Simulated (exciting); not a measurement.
Two BSE runs for the Mg K edge of MgBr2, space group P-3m1. Run A: exciting, all-electron LAPW+lo, LDA, exchange and screened direct term (singlet BSE), 5×5×2 shifted k points, 28 conduction bands, |G+q| up to 3 bohr⁻¹, full RPA screening with nempty = 55, Lorentzian half width 0.45 eV. Run B has a fault in its input.

Energy from the Kohn–Sham onset, core level to the lowest empty state found on the meshes used; one zero for both, scaled to A's maximum:

```csv
E (eV),A,B
-5.0,0.01,0.01
-4.5,0.01,0.01
-4.0,0.01,0.02
-3.5,0.02,0.02
-3.0,0.02,0.03
-2.5,0.03,0.04
-2.0,0.04,0.06
-1.5,0.07,0.10
-1.0,0.11,0.19
-0.5,0.24,0.46
0.0,0.63,1.15
0.5,0.97,0.77
1.0,0.56,0.40
1.5,0.36,0.28
2.0,0.31,0.26
2.5,0.30,0.24
3.0,0.25,0.20
3.5,0.18,0.14
4.0,0.13,0.11
4.5,0.10,0.08
5.0,0.08,0.07
5.5,0.08,0.08
6.0,0.09,0.08
6.5,0.09,0.09
7.0,0.12,0.11
7.5,0.12,0.12
8.0,0.13,0.12
8.5,0.14,0.13
9.0,0.13,0.12
9.5,0.13,0.12
10.0,0.11,0.10
10.5,0.09,0.09
11.0,0.09,0.08
11.5,0.10,0.10
12.0,0.12,0.12
12.5,0.13,0.12
13.0,0.11,0.10
13.5,0.10,0.10
14.0,0.10,0.09
14.5,0.09,0.09
15.0,0.09,0.08
15.5,0.08,0.08
16.0,0.08,0.07
16.5,0.09,0.08
17.0,0.08,0.08
17.5,0.08,0.08
18.0,0.09,0.08
18.5,0.10,0.09
```

The database entry behind the starting cell has ideal inner coordinates that were not refined, so it need not match the best structure at ambient conditions.

Question: What most likely went wrong in run B?

Far too few empty states in the screening (empty states in the screening from 55 to 8). Against run A the r.m.s. difference is 37 %. Moving the earlier curve by -0.3 eV leaves 13 %. The highest maximum lies at 0.1 eV (1.19), against 0.4 eV (1.00). The first bright state moves from 0.20 to 0.04 eV. Too few states underscreen, so the attraction is too strong. Other settings could leave a like mark; this is the change that was made.

Measured cost of this study's runs, whether or not they are used above (exciting, LDA, LAPW, MgBr2, 3 atoms, k-mesh 5×5×2), all on 4 MPI ranks of Arm Neoverse V2, shared host:

| run | empty bands | runs | wall time |
| --- | --- | --- | --- |
| SCF | – | 2 | 16 to 18 s each |
| core-level BSE | 28 | 1 | 9.8 min |
| core-level BSE, from stored matrix elements (altered settings) | 28 | 1 | 3 min |

Each time is that of one step. Some steps read the files of earlier runs, which need not all be listed here.

[Banner, clock and machine lines of the logs are left out without a mark of their own.]

[Logs are printed without paths, hosts, clocks, repeated set-up lines and the standing remarks that a program may print on its own settings, such as how far it seeks lower states.]

[Hosts, paths, dates, database ids (printed as entryN), source tags and the programs' standing remarks are cut or masked in the printed files.]
